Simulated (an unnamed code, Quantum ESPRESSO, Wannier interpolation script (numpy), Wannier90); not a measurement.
# CoO in the unnamed code and in Quantum ESPRESSO with Wannier90, part 2 of 2

The same cell of CoO goes through two programs. Which numbers are robust?

unnamed code, and Quantum ESPRESSO with Wannier90; PBE, plane waves, spinors with spin–orbit coupling; Wannier interpolation.

So far. Step 4 (Sums over the zone): On the meshes from coarse to fine the spin Hall component z:xy at 200 K reads -476, -477 and -476 (hbar/e) S/cm. The last step changes it by under 1 %, so at the Fermi energy the sum has settled for this model. Step 5 (Self-consistent run, Quantum ESPRESSO): The run ends ferromagnetic, in the typed pattern.

### 6. Non-self-consistent run

Level of this step: PBE plane-wave DFT on spinors with spin-orbit coupling, PseudoDojo norm-conserving fully relativistic potentials (Quantum ESPRESSO).

This interface needs every point of a uniform mesh, without symmetry, and many empty states for the outer window.

The input, nscf.in:

```
&control
  calculation = 'nscf', prefix = 'w', outdir = './tmp', pseudo_dir = './pseudo', verbosity = 'low'
/
&system
  ibrav = 0, nat = 2, ntyp = 2
  ecutwfc = 82
  occupations = 'smearing', smearing = 'fd', degauss = 0.003675
  nbnd = 40
  noncolin = .true., lspinorb = .true.
  starting_magnetization(1) = 0.265, angle1(1) = 0.0000, angle2(1) = 0.0000
  nosym = .true., noinv = .true.
/
&electrons
  conv_thr = 1e-09, mixing_beta = 0.4, mixing_mode = 'plain', electron_maxstep = 100, diago_full_acc = .true.
/
CELL_PARAMETERS angstrom
 0.00000000 2.13150000 2.13150000
 2.13150000 0.00000000 2.13150000
 2.13150000 2.13150000 0.00000000
ATOMIC_SPECIES
 Co 1.0 Co.upf
 O 1.0 O.upf
ATOMIC_POSITIONS crystal
 Co 0.00000000 0.00000000 0.00000000
 O 0.50000000 0.50000000 0.50000000
K_POINTS crystal
216
 0.0000000000 0.0000000000 0.0000000000 0.00462963
 0.0000000000 0.0000000000 0.1666666667 0.00462963
 0.0000000000 0.0000000000 0.3333333333 0.00462963
 ... (the rest of the uniform mesh)
```

On the command line:

```
> OMP_NUM_THREADS=1 mpirun -n 2 pw.x -nk 2 -in nscf.in > nscf.out
```

The log of the run:

```text
[excerpt: banner, timings and solver notes left out]
[banner, memory and clock lines left out]
     bravais-lattice index     =            0
     lattice parameter (alat)  =       5.6964  a.u.
     unit-cell volume          =     130.7021 (a.u.)^3
     number of atoms/cell      =            2
     number of atomic types    =            2
     number of electrons       =        23.00
     number of Kohn-Sham states=           40
     kinetic-energy cutoff     =      82.0000  Ry
     charge density cutoff     =     328.0000  Ry
[...]
new r_m :   0.2917 (alat units)  1.6615 (a.u.) for type    2
     The potential is recalculated from file :
     ./tmp/w.save/charge-density
     Starting wfcs are   28 randomized atomic wfcs +   12 random wfcs
     Band Structure Calculation
     End of band structure calculation
     Number of k-points >= 100: set verbosity='high' to print the bands.
     the Fermi energy is    14.1371 ev
     (compare with:    14.1377 eV, computed in scf)
     XML data file, pseudopotentials, collected wavefunctions
```

### 7. The interface to Wannier90

Overlaps between neighbouring points give spreads and the position operator; the spin matrices serve the spin current.

The input, pw2wan.in:

```
&inputpp
  outdir = './tmp', prefix = 'w', seedname = 'w'
  write_mmn = .true., write_amn = .true., write_spn = .true., spn_formatted = .true.
/
```

On the command line:

```
> OMP_NUM_THREADS=1 mpirun -n 2 pw2wannier90.x -in pw2wan.in > pw2wannier90.out
```

The log of the run:

```text
[excerpt: banner, timings and solver notes left out]
[banner, memory and clock lines left out]
     Reading nscf_save data
     ./tmp/w.save/
     IMPORTANT: XC functional enforced from input :
     Exchange-correlation= PBE
                           (   1   4   3   4   0   0   0)
     Any further DFT definition will be discarded
     Please, verify this is what you really want
     Reading collected, re-writing distributed wavefunctions
      Spin CASE ( non-collinear )
  Wannier mode is: standalone
  -----------------
  *** Reading nnkp
  -----------------
[...]
0.000000    0.000000    0.000000  2  1  1    1.000000
[... cut ...]
  *** Compute  A projections
  Number of local k points =      216
  AMN calculated
  ---------------
  *** Compute  M
  ---------------
  Number of local k points =      216
  MMN calculated
  ------------------
  *** Compute  Spin
  ------------------
  Number of local k points =      216
  SPIN calculated
  *** Orbital terms are not computed
  *** SHC terms are not computed
  ----------------
  *** Write bands
  ----------------
  *** Plot info is not printed
  *** Parity info is not printed
  ------------
  *** Stop pp
  ------------
     Internal routines:
     Internal routines:
```

### 8. Subspace and localisation

Wannier90 first disentangles the subspace, then fixes the gauge.

The input, w.win:

```
num_wann = 20
num_bands = 32
exclude_bands = 1-8
dis_win_max = 35.36
dis_froz_max = 15.47
dis_num_iter = 200
dis_conv_tol = 1e-7
dis_mix_ratio = 0.8
num_iter = 200
conv_tol = 1e-6
conv_window = 4
num_print_cycles = 50
guiding_centres = true
spinors = true
spn_formatted = true
write_u_matrices = true
begin projections
f=0.000000,0.000000,0.000000:s;d
f=0.500000,0.500000,0.500000:s;p
end projections
begin unit_cell_cart
ang
 0.00000000 2.13150000 2.13150000
 2.13150000 0.00000000 2.13150000
 2.13150000 2.13150000 0.00000000
end unit_cell_cart
begin atoms_frac
Co 0.00000000 0.00000000 0.00000000
O 0.50000000 0.50000000 0.50000000
end atoms_frac
mp_grid = 6 6 6
begin kpoints
 0.0000000000 0.0000000000 0.0000000000
 0.0000000000 0.0000000000 0.1666666667
 0.0000000000 0.0000000000 0.3333333333
 ... (the rest of the uniform mesh)
end kpoints
```

On the command line:

```
> OMP_NUM_THREADS=1 mpirun -n 2 wannier90.x w > wannier90.out
```

The log of the run:

```text
[excerpt: banners, tables of k-points and intermediate centres left out]
                                    SYSTEM
                                    ------
                              Lattice Vectors (Ang)
                    a_1     0.000000   2.131500   2.131500
                    a_2     2.131500   0.000000   2.131500
                    a_3     2.131500   2.131500   0.000000
                   Unit Cell Volume:      19.36805  (Ang^3)
                        Reciprocal-Space Vectors (Ang^-1)
                    b_1    -1.473888   1.473888   1.473888
[...]
 All done: wannier90 exiting
```

Read from the output:

```yaml
gauge_invariant_spread: 11.65 Å²
diagonal_spread: 2.00e-6 Å²
off_diagonal_spread: 1.978 Å²
total_spread: 13.63 Å²
```

Interpolated by postw90 (geninterp) along a path through the zone, the model misses the run's bands near the Fermi energy by 7.5 meV r.m.s. (53 meV at most).

### 9. Interpolation on dense meshes

The same sums are made on Wannier90's model.

A script takes Wannier90's subspace and gauge as they are, with no iterations of its own, and reads the exact spin matrices. Pairs of states closer than 0.02 eV are damped in the spin and orbital sums (the key broadening serves the optics alone). Meshes are rounded to multiples of the Wannier mesh, and the results are averaged over the point group, which imposes its zeros and equalities. Vectors are given as (σ_yz, σ_zx, σ_xy). The axis is that of the majority spin, which the programs print as a positive magnetization (up less down electrons); the magnetic moment of electrons points against their spin, so papers that count along it give the other sign.

The input, berry.in:

```
seed = w
model = wannier90
reduce_mesh = true
fermi_energy = 14.13773
temperature = 200
threads = 2
electrons = 15
moments = 0.000 -0.000 2.522  0.000 -0.000 0.342
meshes = 30 30 30  66 66 66  102 102 102
outer_window = -6.28 35.36
frozen_window = -6.28 15.47
broadening = 0.05
plane = -0.0 -0.5 -0.5  0 1 0  0 0 1
plane_points = 61
node_window = 0.2
node_mesh = 14
```

On the command line:

```
> python berry.py berry.in
```

The log of the run:

```text
Wannier interpolation of Berry-phase quantities

 bands 32, functions 20, k-points 216 (6 6 6), neighbours 8
 states in the outer window: 26 to 30; frozen: 16 to 19
 subspace: Omega_I = 11.6545 A^2 [...]; least singular value of the projections 3.54e-01; [...]; share on the trial orbitals 0.9919
 total spread 13.6326 A^2
   n      centre (A)                     spread (A^2)
   1    0.0000    0.0000    0.0000     1.6956
   2    0.0000    0.0000    0.0000     1.7487
   3    0.0000    0.0000    0.0000     0.4107
   4    0.0000    0.0000    0.0000     0.4451
   5    0.0000    0.0000    0.0000     0.4727
   6    0.0000    0.0000    0.0000     0.5390
[...]
sums are averaged over 16 operations of the point group (8 with time reversal)
 Fermi level of the model for 15 electrons at 200 K: 14.1415 eV (+4 meV from the typed one)
 model ready after 7 s

 anomalous Hall conductivity at the Fermi level (S/cm)
   mesh            T = 0: yz          zx          xy    |  T: yz          zx          xy       seconds   points summed
   30   30   30          0.0         0.0     -1032.4  |         0.0         0.0      -945.6      10.5     27000
   66   66   66          0.0         0.0     -1030.8  |         0.0         0.0      -946.7      10.4     27216
  102  102  102          0.0         0.0     -1033.0  |         0.0         0.0      -945.5      33.9     87480
 mesh 30 30 30: spin Hall z:xy x:yz y:zx    -473.9       5.3      22.3; orbital    -900.3   -1092.5   -1063.0; Nernst   0.000   0.000   1.970
 mesh 66 66 66: spin Hall z:xy x:yz y:zx    -474.2       5.2      22.3; orbital    -899.8   -1092.3   -1063.2; Nernst   0.000   0.000   1.940
 mesh 102 102 102: spin Hall z:xy x:yz y:zx    -473.8       5.2      22.4; orbital    -900.2   -1092.5   -1063.3; Nernst   0.000   0.000   1.966
 largest part removed by the averaging on the shifted mesh 30 30 30 (noise of model and mesh): ahc 1, shc 0, ohc 5

 at the Fermi level, T = 200 K: states below 15.000, density of states 3.309 /eV a cell
 anomalous Nernst conductivity yz zx xy (A/(m K)):     0.000     0.000     1.966
 plasma energies xx yy zz (eV):    2.189    2.189    2.238
 spin moment of the model (muB):    0.000    0.000    2.992
 orbital moment about the atoms (muB):   0.0000   0.0000   0.2061
 spin Hall conductivity ((hbar/e) S/cm); rows current, columns field
   x         0.0        0.0        0.0
             0.0        0.0        5.2
             0.0      -22.4        0.0
   y         0.0        0.0       -5.2
             0.0        0.0        0.0
            22.4        0.0        0.0
   z         0.0     -473.8        0.0
           473.8        0.0        0.0
             0.0        0.0        0.0
 orbital (atom-centred) Hall conductivity ((hbar/e) S/cm); rows current, columns field
   x         0.0        0.0        0.0
             0.0        0.0    -1092.5
             0.0     1063.3        0.0
   y         0.0        0.0     1092.5
             0.0        0.0        0.0
         -1063.3        0.0        0.0
   z         0.0     -900.2        0.0
           900.2        0.0        0.0
             0.0        0.0        0.0
[...]
curvature map on 61 x 61 points: largest |Omega| x y z (A^2)       38.0      112.9      108.4

 touching points of neighbouring bands within 0.2 eV: 40 found (5 s; the search isn't exhaustive)
    k (fractional)              lower band  E-EF (eV)  Chern number
  -0.0556   0.4444   0.5000       15       0.126 line or unresolved
   0.4444  -0.0556   0.5000       15       0.126 line or unresolved
   0.0556  -0.4444  -0.5000       15       0.126 line or unresolved
  -0.4444   0.0556  -0.5000       15       0.126 line or unresolved
  -0.0154  -0.0154  -0.0032       17       0.054 line or unresolved
   0.4215  -0.1914  -0.1937       14      -0.200 line or unresolved
  -0.1914   0.4215  -0.1937       14      -0.200 line or unresolved
   0.0139   0.0139   0.0004       17       0.054 line or unresolved
  -0.3848   0.4215  -0.3870       14      -0.200 line or unresolved
   0.4215  -0.3848  -0.3870       14      -0.200 line or unresolved
  -0.3848   0.0023   0.1937       14      -0.200 line or unresolved
   0.0023  -0.3848   0.1937       14      -0.200 line or unresolved
  -0.0023   0.1914  -0.3870       14      -0.200 line or unresolved
   0.1914  -0.0023  -0.3870       14      -0.200 line or unresolved
  -0.1190   0.2106   0.0916       15      -0.177 line or unresolved
   0.2106  -0.1190   0.0916       15      -0.177 line or unresolved
   0.0023  -0.1914   0.3870       14      -0.200 line or unresolved
  -0.1914   0.0023   0.3870       14      -0.200 line or unresolved
  -0.0023   0.3848  -0.1937       14      -0.200 line or unresolved
   0.3848  -0.0023  -0.1937       14      -0.200 line or unresolved
  -0.2487   0.1458  -0.1029       15      -0.042 line or unresolved
   0.1458  -0.2487  -0.1029       15      -0.042 line or unresolved
  -0.2140  -0.1208  -0.3347       15      -0.164 line or unresolved
  -0.1208  -0.2140  -0.3347       15      -0.164 line or unresolved
  -0.1502  -0.2523  -0.4025       15      -0.031 line or unresolved
  -0.2523  -0.1502  -0.4025       15      -0.031 line or unresolved
   0.2387   0.1365   0.3752       15      -0.073 line or unresolved
   0.1365   0.2387   0.3752       15      -0.073 line or unresolved
   0.1843   0.2632   0.4475       15      -0.003 line or unresolved
   0.2632   0.1843   0.4475       15      -0.003 line or unresolved
   0.2445  -0.1415   0.1030       15      -0.054 line or unresolved
  -0.1415   0.2445   0.1030       15      -0.054 line or unresolved
  -0.4215   0.1914   0.1937       14      -0.200 line or unresolved
   0.1914  -0.4215   0.1937       14      -0.200 line or unresolved
  -0.2362  -0.2432  -0.4794       15      -0.016 line or unresolved
  -0.2432  -0.2362  -0.4794       15      -0.016 line or unresolved
   0.1983   0.2618   0.4601       15      -0.004 line or unresolved
   0.2125  -0.2576  -0.0451       15      -0.009 line or unresolved
  -0.2576   0.2125  -0.0451       15      -0.009 line or unresolved
  -0.2238   0.2521   0.0283       15      -0.013 line or unresolved

 done after 70 s
```

Wall time 70 s (2 threads); peak memory 0.36 GiB; 2.2 min of CPU time.

The model follows the run's bands within 1.33 eV of the Fermi energy to 7.5 meV r.m.s. and 53 meV at worst, inside the 50 and 400 meV that were set as limits.

On the meshes from coarse to fine the Hall conductivity along the spin axis at 200 K reads -946, -947 and -945 S/cm. The last step changes it by under 1 %, so at the Fermi energy the sum has settled for this model.

On the meshes from coarse to fine the spin Hall component z:xy at 200 K reads -474, -474 and -474 (hbar/e) S/cm. The last step changes it by under 1 %, so at the Fermi energy the sum has settled for this model.

### 10. The two chains compared

Potentials: norm-conserving in the unnamed code, norm-conserving in Quantum ESPRESSO (the same PseudoDojo files). Cutoffs 1040 and 1115.7 eV, self-consistent meshes 8×8×8 and 8×8×8, smearing 0.05 and 0.05 eV.

```tsv
quantity	unnamed code	Quantum ESPRESSO
Hall conductivity along the spin axis (S/cm)	-945	-945
Nernst conductivity along the spin axis (A/(m K))	1.91	1.97
spin Hall conductivity ((hbar/e) S/cm)	-476	-474
miss along the path near the Fermi energy, r.m.s. (eV)	0.005328	0.0075
```

The runs together. Anomalous Hall conductivity against shift of the Fermi energy, zero at the neutral filling:

```tsv
shift of the Fermi energy (eV)	unnamed code (S/cm)	Quantum ESPRESSO (S/cm)
-1.50	-3.4	1.8
-1.35	7.7	10.9
-1.20	-4.7	-7.8
-1.05	68.4	67.6
-0.95	58.1	57.9
-0.80	-44.9	-38.2
-0.65	-61.8	-58.1
-0.50	0.7	4.2
-0.35	170	160
-0.20	-76.2	-75.7
-0.05	-615	-610
0.00	-946	-946
0.05	-954	-957
0.20	-55.9	-53.4
0.35	22.3	24.6
0.50	32.4	35.8
0.65	43.5	45.7
0.80	55.6	62.3
0.95	71.3	71.9
1.05	211	224
1.20	54.5	60.4
1.35	32.7	34
1.50	7.2	8
```

### 11. Size in conductance quanta

The volume an atom is 9.68 Å³, and its cube root, d = 2.13 Å, serves as a length scale. One conductance quantum over that length gives (e²/h)/d = 3.874×10⁻⁵ S / 2.13×10⁻⁸ cm = 1819 S/cm. The computed -945 S/cm is -0.52 of that. For a sample with a resistivity of 50 μΩ cm (σ = 2×10⁴ S/cm, a value assumed for the example) the Hall angle would be -945/20000 = -4.7 %.

### 12. What came out

```yaml
hall_conductivity_along_the_spin_axis_dft: -945 S/cm
hall_conductivity_along_the_spin_axis_quantum_espresso: -945 S/cm
spin_hall_conductivity_dft: -476 (hbar/e) S/cm
spin_hall_conductivity_quantum_espresso: -474 (hbar/e) S/cm
```

**Reading.** The Hall conductivities, -945 and -945, differ by 0 % of the larger. The spin Hall conductivities, -476 and -474, differ by 0.42 % of the larger. A shift of the Fermi energy by ±0.1 eV moves the largest component of the unnamed-code model between -954 and -402 S/cm, so doping, disorder or another functional can change it much. Leaving out the off-diagonal position elements (the tight-binding limit) moves the Hall vector by 0.39 %. The Nernst value follows the slope of the Hall curve: the Mott formula on that slope gives 1.7 A/(m K) against 1.9 from the full integral. Over the scan the two curves (xy) lie furthest apart at a shift of 1.30 eV (60.4 against 43.2), which is 1.8 % of the larger curve's peak; it is a single point of the scan and may be an artefact of the mesh. Both models are summed by one script on like meshes, so this tests the states and the Wannier functions, not the sum. The spin operators differ too: projected for the unnamed code, exact for Quantum ESPRESSO. postw90, at 0 K, on coarse meshes and at the typed Fermi energy, gives a Hall vector of (0, 0, -1006) S/cm on 24×24×24 and a spin Hall component z:xy of -504 on 24×24×24; sums at 0 K on such meshes scatter, so these are rough checks. The self-consistent runs give net moments of 2.97 and 2.97 μB a cell. In the results only the spin Hall component with the spin along the moments is given; where spin–orbit splittings are small, it also hangs on the damping of close pairs (0.02 eV here). Only the intrinsic part is computed; wherever there are carriers, scattering adds side-jump and skew parts of either sign. The typed magnetic state was kept; it was not shown to be the lowest, and a real sample may order otherwise. Without a Hubbard U, semilocal functionals describe the d shells of such compounds poorly.

[Logs and program files are shortened in this print: banners, set-up blocks, solver, clock and traceback lines can be left out without a mark of their own.]

[Logs are printed without paths, hosts, clocks, repeated set-up lines and the standing remarks that a program may print on its own settings, such as how far it seeks lower states.]

[Hosts, paths, dates, database ids (printed as entryN), source tags and the programs' standing remarks are cut or masked in the printed files.]

[Where a cell is said to come from a database of computed structures, the database is the Materials Project.]

[Lattice constants of own cells that a recipe calls measured were typed without a cited source.]

[This study's Quantum ESPRESSO runs used version 7.5.]
